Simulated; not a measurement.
## MgSiP2 (I-42d): a band-gap study from LDA to G0W0 at the band limit

Aim: a best estimate of the quasiparticle gap of MgSiP2 (I-42d), with each correction and its cost laid out.

Method: density functionals, hybrids, G0W0, plane waves, PAW.

**What was measured.**

- Gap 2.34 eV: optical gap from short-wave transmission cut-off at 0.53 um; UV-vis-NIR transmittance; bulk crystal (BaCl2 flux-grown crystal, polished wafer 0.5 mm thick) (“Uncovering a Vital Band Gap Mechanism of Pnictides”, 2022, pmc:9109059).

Most raw output is cut from this account.

In doubt: masses and optical values from hybrid runs of this build are listed as unsure (step 9), which bears on the screening that GW takes from such a start.

### 1. The starting structure

Symmetry: I-42d, No. 122, tetragonal system. The conventional cell has a = 5.721 Å, b = 5.721 Å, c = 10.095 Å, α = 90.00°, β = 90.00°, γ = 90.00°. Mg has 4 P at 2.54 Å nearest. Nearest to Si lie 4 P at 2.25 Å. Nearest to P lie 2 Si at 2.25 Å and 2 Mg at 2.54 Å. Farther neighbours are not listed.

Geometry: measured cell, ions relaxed with LDA. The runs that relaxed it are not among those shown.

### 2. LDA bands

The cheap functional maps the bands first; the places of the edges decide which points the dearer methods must see.

This step: DFT, LDA, plane waves, PAW; PAW set soft_1.

Contents of input.yaml:

```yaml
crystal:
  lattice:
    - [-2.8605, 2.8605, 5.0475]
    - [2.8605, -2.8605, 5.0475]
    - [2.8605, 2.8605, -5.0475]
  atoms:
    - { symbol: Mg, position: [0.5, 0.5, 0.0] }
    - { symbol: Mg, position: [0.25, 0.75, 0.5] }
    - { symbol: Si, position: [0.0, 0.0, 0.0] }
    - { symbol: Si, position: [0.75, 0.25, 0.5] }
    - { symbol: P, position: [0.375, 0.3328759086, 0.4578759086] }
    - { symbol: P, position: [0.6671240914, 0.125, 1.0421240914] }
    - { symbol: P, position: [0.875, 0.9171240914, 0.5421240914] }
    - { symbol: P, position: [0.0828759086, 0.625, -0.0421240914] }
kpoints:
  mp_grid: { grid: [6, 6, 6] }
  band_path:
    path:
      - [[0.0, 0.0, 0.0], [0.0, 0.0, 0.5], [0.25, 0.25, 0.25], [0.0, 0.5, 0.0], [0.0, 0.0, 0.0], [0.5, 0.5, -0.5], [0.33029181, 0.66970819, -0.33029181]]
      - [[-0.33029181, 0.33029181, 0.33029181], [0.0, 0.0, 0.0]]
      - [[0.0, 0.0, 0.5], [-0.16058362, 0.16058362, 0.5]]
      - [[0.5, 0.5, -0.16058362], [0.5, 0.5, -0.5]]
    npoints: 10
hamiltonian:
  xc: lda
  pseudopotentials: { kind: paw, paw: { folder: soft_1 }, xc_functional: pbe }
scf:
  occupations: { method: fermi_dirac, width: 0.02 }
  n_extra_bands: 6
output:
  eigenvalues: true
```

The run is started by

```console
> dft run input.yaml --threads 24 --pin off --max-ram 110592MiB --backend cuda --events-out ev --progress --plain --runs-dir out --devices 1 --max-vram 157GiB
```

It took 1.9 s on 1 × NVIDIA GB200 with 24 threads of Arm Neoverse V2, shared host; peak memory 0.98 GiB.

Numbers from this step:

```yaml
filled_bands: 24
gap: 1.153 eV
valence_top_at: Γ
conduction_bottom_at: Γ
least_direct_gap: 1.153 eV
```

The gap is direct, at Γ.

Electronic bands along the path, in eV, zero at the top of the highest nominally filled band:

| point | band 21 | band 22 | band 23 | band 24 | band 25 | band 26 | band 27 | band 28 |
| --- | --- | --- | --- | --- | --- | --- | --- | --- |
| Γ | -1.77 | -0.32 | -0.32 | 0.00 | 1.15 | 2.21 | 2.77 | 3.77 |
| halfway | -1.53 | -1.02 | -0.88 | -0.50 | 1.95 | 3.04 | 3.69 | 3.84 |
| X | -0.91 | -0.91 | -0.40 | -0.40 | 2.21 | 2.21 | 3.24 | 3.24 |
| halfway | -0.90 | -0.90 | -0.55 | -0.55 | 2.36 | 2.36 | 3.20 | 3.20 |
| P | -0.79 | -0.79 | -0.79 | -0.79 | 2.55 | 2.55 | 3.08 | 3.08 |
| halfway | -1.27 | -1.02 | -0.63 | -0.54 | 2.60 | 2.61 | 3.33 | 3.43 |
| N | -1.38 | -1.19 | -0.68 | -0.56 | 2.65 | 3.21 | 3.29 | 4.01 |
| halfway | -1.79 | -1.20 | -0.60 | -0.28 | 2.12 | 2.79 | 3.23 | 3.42 |
| Γ | -1.77 | -0.32 | -0.32 | 0.00 | 1.15 | 2.21 | 2.77 | 3.77 |
| halfway | -1.64 | -1.18 | -0.71 | -0.71 | 2.04 | 2.43 | 2.47 | 2.98 |
| M | -1.91 | -1.91 | -0.61 | -0.61 | 1.82 | 1.82 | 1.87 | 1.87 |
| halfway | -1.87 | -1.35 | -0.84 | -0.45 | 1.55 | 2.13 | 2.27 | 2.48 |
| S | -1.66 | -1.29 | -0.78 | -0.21 | 1.76 | 2.78 | 3.08 | 3.21 |
| jump to S0 | -1.66 | -1.29 | -0.78 | -0.21 | 1.76 | 2.78 | 3.08 | 3.21 |
| halfway | -1.82 | -1.04 | -0.76 | -0.49 | 2.38 | 2.83 | 3.41 | 3.61 |
| Γ | -1.77 | -0.32 | -0.32 | 0.00 | 1.15 | 2.21 | 2.77 | 3.77 |
| jump to X | -0.91 | -0.91 | -0.40 | -0.40 | 2.21 | 2.21 | 3.24 | 3.24 |
| halfway | -0.94 | -0.94 | -0.43 | -0.43 | 2.29 | 2.29 | 3.40 | 3.40 |
| R | -1.02 | -1.02 | -0.53 | -0.53 | 2.44 | 2.44 | 3.53 | 3.53 |
| jump to G | -1.02 | -1.02 | -0.53 | -0.53 | 2.44 | 2.44 | 3.53 | 3.53 |
| halfway | -1.38 | -1.38 | -0.66 | -0.66 | 1.93 | 1.93 | 2.77 | 2.77 |
| M | -1.91 | -1.91 | -0.61 | -0.61 | 1.82 | 1.82 | 1.87 | 1.87 |

### 3. HSE06

The screened hybrid is the usual rung above semilocal functionals: a quarter of exact exchange, cut off beyond a few ångström.

This step: DFT, HSE06, plane waves, PAW; PAW set soft_1.

input.yaml, the sections that differ from step 2:

```yaml
kpoints:
  mp_grid: { grid: [4, 4, 4] }
  band_path:
    path:
      - [0.0, 0.0, 0.0]
      - [0.0, 0.0, 0.5]
      - [0.25, 0.25, 0.25]
      - [0.0, 0.5, 0.0]
      - [0.5, 0.5, -0.5]
      - [0.33029181, 0.66970819, -0.33029181]
      - [-0.33029181, 0.33029181, 0.33029181]
      - [-0.16058362, 0.16058362, 0.5]
    npoints: 1
hamiltonian:
  xc: hse06
  pseudopotentials: { kind: paw, paw: { folder: soft_1 } }
scf:
  occupations: { method: fixed }
  n_extra_bands: 6
# crystal, output: as in step 2
```

It took 5.1 s on 1 × NVIDIA GB200 with 24 threads; peak memory 1.3 GiB; 35 s of CPU time.

This step gave:

| Quantity | Value |
| --- | --- |
| gap | 1.933 eV |
| valence top at | Γ |
| conduction bottom at | Γ |
| least direct gap | 1.933 eV |

The gap stands +0.78 eV against LDA.

### 4. PBE0

PBE0 keeps its quarter of exact exchange at all distances, which suits crystals with ε∞ near 4 best.

This step: DFT, PBE0, plane waves, PAW; PAW set soft_1.

input.yaml, as its differences from that of step 3:

```diff
@@ -28,3 +28,3 @@
 hamiltonian:
-  xc: hse06
+  xc: pbe0
   pseudopotentials: { kind: paw, paw: { folder: soft_1 } }
```

Run time: 5.5 s. Hardware: 1 × NVIDIA GB200 with 24 threads; peak memory 1.2 GiB; 34 s of CPU time.

Numbers from this step:

```
gap                  : 2.601 eV
valence top at       : Γ
conduction bottom at : Γ
least direct gap     : 2.601 eV
```

The gap stands +1.45 eV against LDA.

### 5. Dielectric tensor

ε∞ sets how strongly the crystal screens. Perturbation theory gives it with local fields and without a sum over empty bands.

This step: dielectric response by perturbation theory, LDA, plane waves, PAW; PAW set soft_1.

Contents of input.yaml:

```yaml
crystal:
  lattice:
    - [-2.8605, 2.8605, 5.0475]
    - [2.8605, -2.8605, 5.0475]
    - [2.8605, 2.8605, -5.0475]
  atoms:
    - { symbol: Mg, position: [0.5, 0.5, 0.0] }
    - { symbol: Mg, position: [0.25, 0.75, 0.5] }
    - { symbol: Si, position: [0.0, 0.0, 0.0] }
    - { symbol: Si, position: [0.75, 0.25, 0.5] }
    - { symbol: P, position: [0.375, 0.3328759086, 0.4578759086] }
    - { symbol: P, position: [0.6671240914, 0.125, 1.0421240914] }
    - { symbol: P, position: [0.875, 0.9171240914, 0.5421240914] }
    - { symbol: P, position: [0.0828759086, 0.625, -0.0421240914] }
kpoints:
  mp_grid: { grid: [6, 6, 6] }
hamiltonian:
  xc: lda
  pseudopotentials: { kind: paw, paw: { folder: soft_1 }, xc_functional: pbe }
scf:
  occupations: { method: fixed }
dielectric: {}
```

Elapsed: 8.2 s, on 1 × NVIDIA GB200 with 24 threads; peak memory 2.7 GiB; 76 s of CPU time.

Numbers from this step:

```
stated error of ε∞ : 0.032
```

One over ε∞ averages 0.11, well under the quarter of exact exchange in PBE0, which by this rule of thumb may open the gap too far.

High-frequency dielectric tensor:

```
8.87 0.00 0.00
0.00 8.87 0.00
0.00 0.00 9.14
```

### 6. G0W0, 4×4×4 mesh, 161 empty bands, screening to 57 eV, PAW set soft_1 files

Now the one-shot GW correction: screening in the RPA, then the self-energy of the levels asked for. This step takes PAW set soft_1 files.

This step: G0W0 on LDA, plane waves, PAW; PAW set soft_1.

input.yaml, as its differences from that of step 5:

```diff
@@ -15,3 +15,3 @@
 kpoints:
-  mp_grid: { grid: [6, 6, 6] }
+  mp_grid: { grid: [4, 4, 4] }
 hamiltonian:
@@ -21,2 +21,7 @@
   occupations: { method: fixed }
-dielectric: {}
+gw:
+  n_empty_bands: 161
+  ecut_chi: 57
+  qp_bands: [v2, c2]
+  qp_kpoints: band_edges
+  screening: { model: contour_deformation }
```

Wall time 3.6 s (1 × NVIDIA GB200 with 24 threads); peak memory 1.4 GiB; 12 s of CPU time.

Numbers from this step:

```
bands summed                                 : 185
RPA ε∞ on this mesh (eigenvalues)            : 8.581, 8.581, 8.830
plane waves in the screening matrix          : 155
G0W0 gap on the mesh                         : 1.640 eV
k of the valence top                         : 0, 0, 0
k of the conduction bottom                   : 0, 0, 0
starting gap on the mesh                     : 1.153 eV
least direct G0W0 gap on the computed points : 1.640 eV
```

The gap on the mesh goes from 1.15 eV to 1.64 eV, a correction of +0.49 eV. Between the two edge states, bare exchange in place of the xc potential would open the gap by 5.52 eV, and correlation takes back 5.04 eV.

### 7. G0W0, 4×4×4 mesh, 456 empty bands, screening to 114 eV, PAW set soft_1 files

Another rung: the empty bands reach about as high as the screening cutoff, so the two stay in balance.

input.yaml, as its differences from that of step 6:

```diff
@@ -22,4 +22,4 @@
 gw:
-  n_empty_bands: 161
-  ecut_chi: 57
+  n_empty_bands: 456
+  ecut_chi: 114
   qp_bands: [v2, c2]
```

Wall time 7.6 s (1 × NVIDIA GB200 with 24 threads); peak memory 2.2 GiB.

Numbers from this step:

| Property | Result |
| --- | --- |
| bands summed | 480 |
| RPA ε∞ on this mesh (eigenvalues) | 8.489, 8.489, 8.703 |
| plane waves in the screening matrix | 437 |
| G0W0 gap on the mesh | 1.841 eV |
| k of the valence top | 0, 0, 0 |
| k of the conduction bottom | 0, 0, 0 |
| starting gap on the mesh | 1.153 eV |
| least direct G0W0 gap on the computed points | 1.841 eV |

Against the run with 4×4×4 mesh, 161 empty bands, screening to 57 eV, PAW set soft_1 files, the gap moves by +0.20 eV.

### 8. G0W0, 4×4×4 mesh, 982 empty bands, screening to 190 eV, PAW set soft_1 files

input.yaml, as its differences from that of step 7:

```diff
@@ -22,4 +22,4 @@
 gw:
-  n_empty_bands: 456
-  ecut_chi: 114
+  n_empty_bands: 982
+  ecut_chi: 190.0
   qp_bands: [v2, c2]
```

Wall time 27 s (1 × NVIDIA GB200 with 24 threads); peak memory 3.8 GiB.

This step gave:

| Item | Value |
| --- | --- |
| bands summed | 1006 |
| RPA ε∞ on this mesh (eigenvalues) | 8.489, 8.489, 8.702 |
| plane waves in the screening matrix | 1023 |
| q-points in the mesh | 64 |
| G0W0 gap on the mesh | 1.930 eV |
| k of the valence top | 0, 0, 0 |
| k of the conduction bottom | 0, 0, 0 |
| starting gap on the mesh | 1.153 eV |
| Z at the valence top | 0.7501 |
| Z at the conduction bottom | 0.7826 |
| least direct G0W0 gap on the computed points | 1.930 eV |

Against the run with 4×4×4 mesh, 456 empty bands, screening to 114 eV, PAW set soft_1 files, the gap moves by +0.09 eV.

Limits: finite bands, cutoff and mesh. v1 is the top filled band, c1 the lowest empty one. The levels before and after the correction (eV, zero at the valence-band top of each column):

|  | conduction bottom | valence top |
| --- | --- | --- |
| Kohn-Sham | 1.15 | 0.00 |
| G0W0 | 1.93 | 0.00 |

|  | level | occupation | energy (eV) |
| --- | --- | --- | --- |
| Kohn-Sham | Γ v2 | 2 | -0.323 |
| Kohn-Sham | Γ v1 | 2 | 0.000 |
| Kohn-Sham | Γ c1 | 0 | 1.153 |
| Kohn-Sham | Γ c2 | 0 | 2.207 |
| G0W0 | Γ v2 | 2 | -0.338 |
| G0W0 | Γ v1 | 2 | 0.000 |
| G0W0 | Γ c1 | 0 | 1.930 |
| G0W0 | Γ c2 | 0 | 3.100 |

How the two edges are built up, in eV (the quasiparticle level is the starting level plus Σx plus Σc less Vxc):

| run | edge | start | Σx | Σc | Vxc | Z | QP |
| --- | --- | --- | --- | --- | --- | --- | --- |
| 185 bands | valence top | 5.23 | -15.44 | 1.61 | -13.78 | 0.76 | 5.17 |
| 185 bands | conduction bottom | 6.38 | -5.51 | -3.43 | -9.37 | 0.78 | 6.81 |
| 480 bands | valence top | 5.23 | -15.44 | 1.25 | -13.78 | 0.75 | 4.81 |
| 480 bands | conduction bottom | 6.38 | -5.51 | -3.59 | -9.37 | 0.78 | 6.65 |
| 1006 bands | valence top | 5.23 | -15.44 | 1.10 | -13.78 | 0.75 | 4.67 |
| 1006 bands | conduction bottom | 6.38 | -5.51 | -3.64 | -9.37 | 0.78 | 6.60 |

### 9. G0W0@HSE06, 4×4×4 mesh, 456 empty bands, screening to 114 eV, PAW set soft_1 files

One-shot GW remembers its start. Another functional's orbitals and levels show by how much. Bands and cutoff differ from the step before, so it is read against an earlier run that matches them.

This step: G0W0 on HSE06, plane waves, PAW; PAW set soft_1.

input.yaml, as its differences from that of step 8:

```diff
@@ -17,4 +17,4 @@
 hamiltonian:
-  xc: lda
-  pseudopotentials: { kind: paw, paw: { folder: soft_1 }, xc_functional: pbe }
+  xc: hse06
+  pseudopotentials: { kind: paw, paw: { folder: soft_1 } }
 scf:
@@ -22,4 +22,4 @@
 gw:
-  n_empty_bands: 982
-  ecut_chi: 190.0
+  n_empty_bands: 456
+  ecut_chi: 114
   qp_bands: [v2, c2]
```

The job ended after 25 s (1 × NVIDIA GB200 with 24 threads; peak memory 2.1 GiB; 65 s of CPU time).

This step gave:

* bands summed: 480
* RPA ε∞ on this mesh (eigenvalues): 6.292, 6.292, 6.416
* plane waves in the screening matrix: 437
* G0W0 gap on the mesh: 2.220 eV
* k of the valence top: 0, 0, 0
* k of the conduction bottom: 0, 0, 0
* starting gap on the mesh: 1.933 eV
* least direct G0W0 gap on the computed points: 2.220 eV

Against the run with 4×4×4 mesh, 456 empty bands, screening to 114 eV, PAW set soft_1 files on LDA, the gap moves by +0.38 eV, while the start moved by +0.78 eV.

(Part 1 of 2 ends here.)

[Paths, hosts, dates, memory and timing lines, banners, echoed tables and standing remarks are left out of the program output.]

[Logs are printed without paths, hosts, clocks, repeated set-up lines and the standing remarks that a program may print on its own settings, such as how far it seeks lower states.]

[Runs of the session that timed out or met a known fault of the program may be left out.]

[Cells called generated may have been cut or substituted from an entry of the Crystallography Open Database or the Materials Project.]

[Hosts, paths, dates, database ids (printed as entryN), source tags and the programs' standing remarks are cut or masked in the printed files.]
